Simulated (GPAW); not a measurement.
# Bands by layer and vacuum level of monolayer ZrHCl

How far below the vacuum do the levels of monolayer ZrHCl lie, and where along the normal do they sit?

Method: DFT, LDA, PAW datasets of GPAW, plane waves, scalar-relativistic, in GPAW 26.7.0.

Report form: the programs' logs are mostly left out.

## (1) Set-up

It takes space group P-3m1 (No. 164, trigonal). Conventional cell: a = 3.359 Å, b = 3.359 Å, c = 9.997 Å, α = 90.00°, β = 90.00°, γ = 120.00°. Nearest to Zr lie 4 H at 2.05 to 2.15 Å and 3 Cl at 2.62 Å. Nearest to Cl lie 3 Zr at 2.62 Å and 1 H at 2.70 Å. H has 4 Zr at 2.05 to 2.15 Å nearest. Farther neighbours and most contacts between anions are not listed.

Structure file:

```cif
data_structure
_symmetry_space_group_name_H-M 'P 1'
_symmetry_Int_Tables_number 1
_cell_length_a 3.3592
_cell_length_b 3.3592
_cell_length_c 9.9971
_cell_angle_alpha 90.000
_cell_angle_beta 90.000
_cell_angle_gamma 120.000
_cell_volume 97.70
loop_
_atom_site_label
_atom_site_type_symbol
_atom_site_fract_x
_atom_site_fract_y
_atom_site_fract_z
_atom_site_occupancy
Zr1 Zr 0.66667 0.33333 0.35087 1
Zr2 Zr 0.33333 0.66667 0.64913 1
Cl3 Cl 0.66667 0.33333 0.82580 1
Cl4 Cl 0.33333 0.66667 0.17420 1
H5 H 0.66667 0.33333 0.55609 1
H6 H 0.33333 0.66667 0.44391 1
```

## (2) The crystal that the slab is cut from

The crystal itself, as given and without relaxation, is the reference for what the surface changes.

run.py reads:

```python
import json
import numpy as np
from ase import Atoms
from ase.parallel import paropen
from gpaw import GPAW, PW, FermiDirac, Mixer, MixerDif, setup_paths

atoms = Atoms(['Zr', 'Zr', 'Cl', 'Cl', 'H', 'H'],
              cell=[[3.359189, 0.0, 0.0], [-1.679594, 2.909143, 0.0], [0.0, 0.0, 9.997075]],
              scaled_positions=[[0.666667, 0.333333, 0.35087], [0.333333, 0.666667, 0.64913], [0.666667, 0.333333, 0.825796], [0.333333, 0.666667, 0.174204], [0.666667, 0.333333, 0.556092], [0.333333, 0.666667, 0.443908]],
              pbc=(True, True, True))
params = dict(mode=PW(500),
              xc='LDA',
              kpts={'size': (12, 12, 4), 'gamma': True},
              occupations=FermiDirac(0.05),
              nbands=-12,
              maxiter=200,
              txt='gs.txt')
atoms.calc = calc = GPAW(**params)
atoms.get_potential_energy()
ef = calc.get_fermi_level()
nk, ns = len(calc.get_ibz_k_points()), calc.get_number_of_spins()
out = dict(free=atoms.get_potential_energy(force_consistent=True), ef=ef, nel=calc.get_number_of_electrons(), cell=atoms.cell[:], frac=atoms.get_scaled_positions(wrap=False),
           eig=[[calc.get_eigenvalues(k, s) for k in range(nk)] for s in range(ns)], forces=atoms.get_forces(apply_constraint=False))
out['site_potential'] = calc.get_atomic_electrostatic_potentials()
dense = calc.fixed_density(kpts={'size': (18, 18, 6), 'gamma': True}, txt='dos.txt')
out['eig_dense'] = [[dense.get_eigenvalues(k, s) for k in range(len(dense.get_ibz_k_points()))] for s in range(ns)]
dos = dense.dos(shift_fermi_level=False)
e = ef + np.arange(-30, 12, 0.05)
out['e'], out['dos'] = e - ef, dos.raw_dos(e, width=0.1)
with paropen('out.json', 'w') as f:
    json.dump(out, f, default=lambda a: a.tolist())
```

Command:

```bash
> OMP_NUM_THREADS=1 mpirun -n 4 gpaw python run.py > run.log
```

It took 7.7 min on 4 MPI ranks of Arm Neoverse V1, shared host; 31 min of CPU time.

Numbers from this step:

```yaml
free_energy: -34.73 eV
fermi_energy: 6.960 eV
dos_at_the_fermi_level: 1.505 states/eV/cell
```

The DOS has structure finer than the step of the table below, so its rows give means over 0.5 eV, whole bins alone (the curve runs from -18.8 to 3.45 eV). Peaks (eV: height): -16.85: 9.44, -6.45: 5.25, -6.05: 7.00, -4.95: 7.85, -1.65: 4.96, 2.35: 9.28, 2.85: 6.16.

Table of DOS by E, zero at the Fermi level; means over each step:

```tsv
E (eV)	DOS (states/eV/cell)
-18.0	1.0e-4
-17.5	1.38
-17.0	6.21
-16.5	0.409
-16.0	0
-15.5	0
-15.0	0
-14.5	0
-14.0	0
-13.5	0
-13.0	0
-12.5	0
-12.0	0
-11.5	0
-11.0	0
-10.5	0
-10.0	0
-9.5	0
-9.0	0
-8.5	0.250
-8.0	0.633
-7.5	2.03
-7.0	2.90
-6.5	4.72
-6.0	4.83
-5.5	4.27
-5.0	7.07
-4.5	4.48
-4.0	0.792
-3.5	0.0103
-3.0	0
-2.5	0
-2.0	0.539
-1.5	2.55
-1.0	2.65
-0.5	1.62
0.0	1.51
0.5	2.95
1.0	2.72
1.5	1.82
2.0	4.87
2.5	7.10
3.0	4.80
```

## (3) Relaxation

System of this step: ZrHCl. The cell holds 6 atoms: 2 Cl, 2 Zr and 2 H. Cell: a = 3.359 Å, b = 3.359 Å, c = 21.514 Å, α = 90.0°, β = 90.0°, γ = 120.0°. It derives from ZrHCl. How the cell was made: sheets cut from a layered crystal; 1 sheet. Regions: L1, 1 atom (1 Cl); L2, 1 atom (1 Zr); L3, 1 atom (1 H); mid, 1 atom (1 H); rest, 2 atoms (1 Zr and 1 Cl). Vacuum lies along c.

Levels and vacuum steps follow bond lengths, so the atoms are relaxed first.

run.py reads:

```python
import json
import numpy as np
from ase import Atoms
from ase.parallel import paropen
from gpaw import GPAW, PW, FermiDirac, Mixer, MixerDif, setup_paths
from ase.constraints import FixAtoms
from ase.optimize import BFGS

atoms = Atoms(['Cl', 'Zr', 'H', 'H', 'Zr', 'Cl'],
              cell=[[3.359189, 0.0, 0.0], [-1.679594, 2.909143, 0.0], [0.0, 0.0, 21.514014]],
              scaled_positions=[[0.666667, 0.333333, 0.65139], [0.333333, 0.666667, 0.569297], [0.666667, 0.333333, 0.526065], [0.333333, 0.666667, 0.473935], [0.666667, 0.333333, 0.430703], [0.333333, 0.666667, 0.34861]],
              pbc=(True, True, True))
params = dict(mode=PW(500),
              xc='LDA',
              kpts={'size': (12, 12, 1), 'gamma': True},
              occupations=FermiDirac(0.05),
              nbands=-8,
              maxiter=200,
              txt='gs.txt',
              mixer=Mixer(0.05, 8, 80))
atoms.calc = calc = GPAW(**params)
opt = BFGS(atoms, trajectory='relax.traj', logfile='relax.log')
done = opt.run(fmax=0.03, steps=45)
atoms.get_potential_energy()
ef = calc.get_fermi_level()
nk, ns = len(calc.get_ibz_k_points()), calc.get_number_of_spins()
out = dict(free=atoms.get_potential_energy(force_consistent=True), ef=ef, nel=calc.get_number_of_electrons(), cell=atoms.cell[:], frac=atoms.get_scaled_positions(wrap=False),
           eig=[[calc.get_eigenvalues(k, s) for k in range(nk)] for s in range(ns)], forces=atoms.get_forces(apply_constraint=False), done=bool(done))
out['v'] = calc.get_electrostatic_potential().mean(axis=(0, 1))
with paropen('out.json', 'w') as f:
    json.dump(out, f, default=lambda a: a.tolist())
```

Wall time 7.5 min (4 MPI ranks); 30 min of CPU time.

The steps of the relaxation:

```tsv
step	energy less that of the first step (eV)	largest force (eV/Å)
1	0.0000	0.6496
2	-0.0121	0.5606
3	-0.0444	0.4617
4	-0.0499	0.4273
5	-0.0726	0.0841
6	-0.0746	0.0183
```

The atoms that moved most (Å):

```tsv
atom	dx	dy	dz	length
Cl1	0.000	0.000	-0.120	0.120
Cl6	0.000	0.000	0.120	0.120
Zr5	0.000	0.000	0.047	0.047
Zr2	0.000	0.000	-0.047	0.047
```

Final coordinates:

```xyz
6
Lattice="3.3592 0.0000 0.0000 -1.6796 2.9091 0.0000 0.0000 0.0000 21.5140" Properties=species:S:1:pos:R:3
Cl    1.6796    0.9697   13.8941
Zr    0.0000    1.9394   12.2009
H     1.6796    0.9697   11.3222
H     0.0000    1.9394   10.1918
Zr    1.6796    0.9697    9.3131
Cl    0.0000    1.9394    7.6199
```

Numbers from this step:

| Quantity | Value |
| --- | --- |
| free energy | -34.75 eV |
| Fermi energy | 1.110 eV |
| work function, upper face | 4.032 eV |
| work function, lower face | 4.032 eV |

The relaxation ends 12 meV an atom lower, with a reported largest force of 0.018 eV/Å.

## (4) Layer-resolved bands, DOS and potential

The main run: bands along the zone's path, the DOS and the planar potential.

run.py reads:

```python
import json
import numpy as np
from ase import Atoms
from ase.parallel import paropen
from gpaw import GPAW, PW, FermiDirac, Mixer, MixerDif, setup_paths

atoms = Atoms(['Cl', 'Zr', 'H', 'H', 'Zr', 'Cl'],
              cell=[[3.359189, 0.0, 0.0], [-1.679594, 2.909143, 0.0], [0.0, 0.0, 21.514014]],
              scaled_positions=[[0.666667, 0.333333, 0.645818], [0.333334, 0.666666, 0.567115], [0.666667, 0.333333, 0.52627], [0.333333, 0.666667, 0.47373], [0.666666, 0.333334, 0.432885], [0.333333, 0.666667, 0.354182]],
              pbc=(True, True, True))
params = dict(mode=PW(500),
              xc='LDA',
              kpts={'size': (12, 12, 1), 'gamma': True},
              occupations=FermiDirac(0.05),
              nbands=-8,
              maxiter=200,
              txt='gs.txt',
              mixer=Mixer(0.05, 8, 80))
atoms.calc = calc = GPAW(**params)
atoms.get_potential_energy()
ef = calc.get_fermi_level()
nk, ns = len(calc.get_ibz_k_points()), calc.get_number_of_spins()
out = dict(free=atoms.get_potential_energy(force_consistent=True), ef=ef, nel=calc.get_number_of_electrons(), cell=atoms.cell[:], frac=atoms.get_scaled_positions(wrap=False),
           eig=[[calc.get_eigenvalues(k, s) for k in range(nk)] for s in range(ns)], forces=atoms.get_forces(apply_constraint=False))
out['v'] = calc.get_electrostatic_potential().mean(axis=(0, 1))
out['site_potential'] = calc.get_atomic_electrostatic_potentials()
dos = calc.dos(shift_fermi_level=False)
e = ef + np.arange(-30, 12, 0.05)
out['e'], out['dos'] = e - ef, dos.raw_dos(e, width=0.15)
kpts = [[0.333333, 0.333333, 0.0], [0.316667, 0.316667, 0.0], [0.3, 0.3, 0.0], [0.283333, 0.283333, 0.0], ..., [0.35, 0.3, 0.0]]  # list cut here
bands = calc.fixed_density(kpts=kpts, symmetry='off', txt='bands.txt', convergence={'bands': -2})
out['band_e'] = [[bands.get_eigenvalues(k, s) for k in range(len(kpts))] for s in range(ns)]
bands.write('bands.gpw', mode='all')
with paropen('out.json', 'w') as f:
    json.dump(out, f, default=lambda a: a.tolist())
```

Wall time 2.3 min (4 MPI ranks); 9.1 min of CPU time.

This step gave:

* DOS at the Fermi level: 1.833 states/eV/cell

A(k,E), total over k along the path and E. Zero: Fermi level.

Ten even steps from '_' (0.0 eV⁻¹) to '@' (7.3 eV⁻¹), each cell a mean:
```
**--..::::__..==**############****====++--==--::..__::--++##
__::::____::::________________....::--..::__________________
______::::::----..______________..::__::........____________
::::..________..----::......::::..::==::::........::::..::::
::....::::::..____..==******++++==::____________________..::
__..::..____..::::--==--::::--..______________________::..__
______..::::::::::::..______..::::..______________::::______
______________..::::::::::::::::----::::::::::::..__________
______....::::..____________________::::::............______
::::::..__________________________________............::::::
____________________________________________________________
____________________________________________________________
____________________________________________________________
______________________..::....______________________________
____________..::::::::::::::::::::::..______________________
______..--======++##@@@@%%@@@@##**++++++--..________________
==++++==::::--------..______..------==++##%%@@@@@@++====++==
____..--==--::::::::::::::::::::::..____________..==++..____
++****++--::----::______________::----::......__......==++++
##++--::--====..__________________..--++==--==========++**##
--++++++--..__..::::..______..::::::....::--......::::--==--
________..::..________..::....________::::::..::::----..____
```
Columns: k along the path (Å⁻¹) from 0 to 2.95; rows upwards: E (eV) from -7.7 to 2.34.

A(k,E), top over k along the path and E. Zero: Fermi level.

Ten even steps from '_' (0.01 eV⁻¹) to '@' (3.45 eV⁻¹), each cell a mean:
```
++::__....__..--==++++++++++++====----==::--::....__..::--++
__....____....__________________....::__..__________________
______......::::..______________....__..____________________
::....________..::::................::..__________........::
::............____..::======------..____________________..::
____::..______....::::::....::________________________::..__
________::......::..__________....________________....______
______________..::..............::::::::..........__________
__________....______________________..............__________
____________________________________________________________
____________________________________________________________
____________________________________________________________
____________________________________________________________
______________________......________________________________
______________........::::::........________________________
________::------++##@@@@%%@@@@##**++==--::..________________
--------::::--------..______..----::--++**##%%%%##==--------
____..--==--::::::::::..::..::::::..______________==++..____
++++**==--::----::______________::----......______....==++++
**==::::--====..__________________..--++----------------++**
--++====--..__..::....______....::..__..::--......::::--==--
______________________......__________..........::::::..____
```
Columns: k along the path (Å⁻¹) from 0 to 2.95; rows upwards: E (eV) from -7.7 to 2.34.

A(k,E), middle over k along the path and E. Zero: Fermi level.

Ten even steps from '_' (0.01 eV⁻¹) to '@' (1.91 eV⁻¹), each cell a mean:
```
##==..----....==##%%@@@@@@@@%%####++==**==++--::::..::==**%%
__::::____----________________..::--==..::__________________
______::----==++::______________::::__--..::----..__________
::::..________::====::::..::::::..--****====::::====--::::::
::....------::____::++##%%######**==..________________....::
__..::..____..--====++==--====..______________________::..__
______..::::::::--::..______..--::..______________....______
____________..::--::::::::::::::====::::::::::::..__________
____..::--==--..__________________..--==------------::..____
++**++--..________________________________..::::::::--++**++
____________________________________________________________
____________________________________________________________
____________________________________________________________
____________________..::--::..______________________________
____________..======::......::======::______________________
______..==**==........______........--++++::________________
##%%####::........______________..::::::==**%%%%%%****######
__________..______..::::::::::..__________........::..______
::::::::....______________________________....__..........::
++==--........______________________..::::--==========++++++
..::--==--____........______....::..__________________..::..
________::++==________......________..====::______::::..____
```
Columns: k along the path (Å⁻¹) from 0 to 2.95; rows upwards: E (eV) from -7.7 to 2.34.

Peaks of A(k,E) at the labelled points: for each region the eleven nearest the zero at most, each over 6 % of that point's highest, and the highest may be left out; weight and spread sum the levels within three half widths or 0.3 eV, so near peaks share levels. Peaks of the spectral function, the first 40 of 74 rows:

```tsv
point	weight on	E (eV)	A (1/eV)	weight near the peak	rms spread of levels (eV)
K	total	-6.74	17.24	4	0.044
K	total	-6.14	12.93	2	0
K	total	-5.24	12.38	2	0
K	total	-1.88	6.286	1	0
K	total	0.22	6.46	1	0
K	total	0.68	6.327	1	0
K	total	2.16	13.37	3	0.074
K	total	2.32	7.535	3	0.074
K	top	-6.76	6.898	1.675	0.044
K	top	-6.14	5.789	0.897	0
K	top	-5.24	3.694	0.595	0
K	top	-1.88	1.022	0.162	0
K	top	0.22	2.569	0.398	0
K	top	0.68	2.408	0.38	0
K	top	2.16	4.873	1.071	0.073
K	top	2.32	2.59	1.071	0.073
K	middle	-6.74	3.957	0.65	0.022
K	middle	-6.14	1.354	0.206	0
K	middle	-5.24	4.988	0.809	0
K	middle	-1.88	4.243	0.676	0
K	middle	0.22	1.322	0.204	0
K	middle	0.68	1.512	0.239	0
K	middle	2.16	3.627	0.858	0.076
K	middle	2.32	2.355	0.858	0.076
Γ	total	-7.38	6.291	1	0
Γ	total	-5.5	6.449	1	0
Γ	total	-4.62	23.45	4	0.013
Γ	total	-4.04	6.565	1	0
Γ	total	-0.9	6.315	1	0
Γ	total	0.1	12.76	2	0
Γ	total	0.5	12.85	2	0
Γ	total	2.14	13.02	3	0.07
Γ	total	2.3	7.611	3	0.07
Γ	top	-7.38	2.471	0.393	0
Γ	top	-5.5	2.364	0.365	0
Γ	top	-4.62	11.49	1.963	0.013
Γ	top	-4.04	1.95	0.291	0
Γ	top	-0.9	2.274	0.36	0
Γ	top	0.1	3.969	0.621	0
Γ	top	0.5	4.597	0.717	0
```

The planar mean, electrostatic potential oscillates, so the rows of the table below give means over windows of 1 Å about each position, cut where the curve ends. Its maxima inside the range that stand out by 2 % of the span (Å: eV): 8.4: -5.05, 10.8: 0.259, 13.2: -5.05. Its minima: 7.6: -17.8, 9.3: -20.8, 12.2: -20.8, 13.9: -17.8.

From the Fermi level. The planar mean, electrostatic potential by z; means over each step:

z (Å), planar mean, electrostatic potential (eV) and a bar from the least value:
```
        0        4.0 ##############################
        1        4.0 ##############################
        2        4.0 ##############################
        3        4.0 ##############################
        4        4.0 ##############################
        5        4.0 ##############################
        6        3.7 ##############################
        7       -3.6 ###################
        8      -10.7 ########
        9      -14.9 ##
       10       -8.6 ###########
       11       -2.1 #####################
       12      -16.1 
       13       -8.4 ############
       14      -11.9 ######
       15        2.3 ###########################
       16        4.0 ##############################
       17        4.0 ##############################
       18        4.0 ##############################
       19        4.0 ##############################
       20        4.0 ##############################
       21        4.0 ##############################
```

(Continued in part 2 of 2.)

[Logs are printed without paths, hosts, clocks, repeated set-up lines and the standing remarks that a program may print on its own settings, such as how far it seeks lower states.]

[Hosts, paths, dates, database ids (printed as entryN), source tags and the programs' standing remarks are cut or masked in the printed files.]

[Maps of the electrostatic potential energy from the unnamed code leave out the sawtooth potential of an applied field or a dipole correction, so their vacuum need not be flat; work functions include it.]
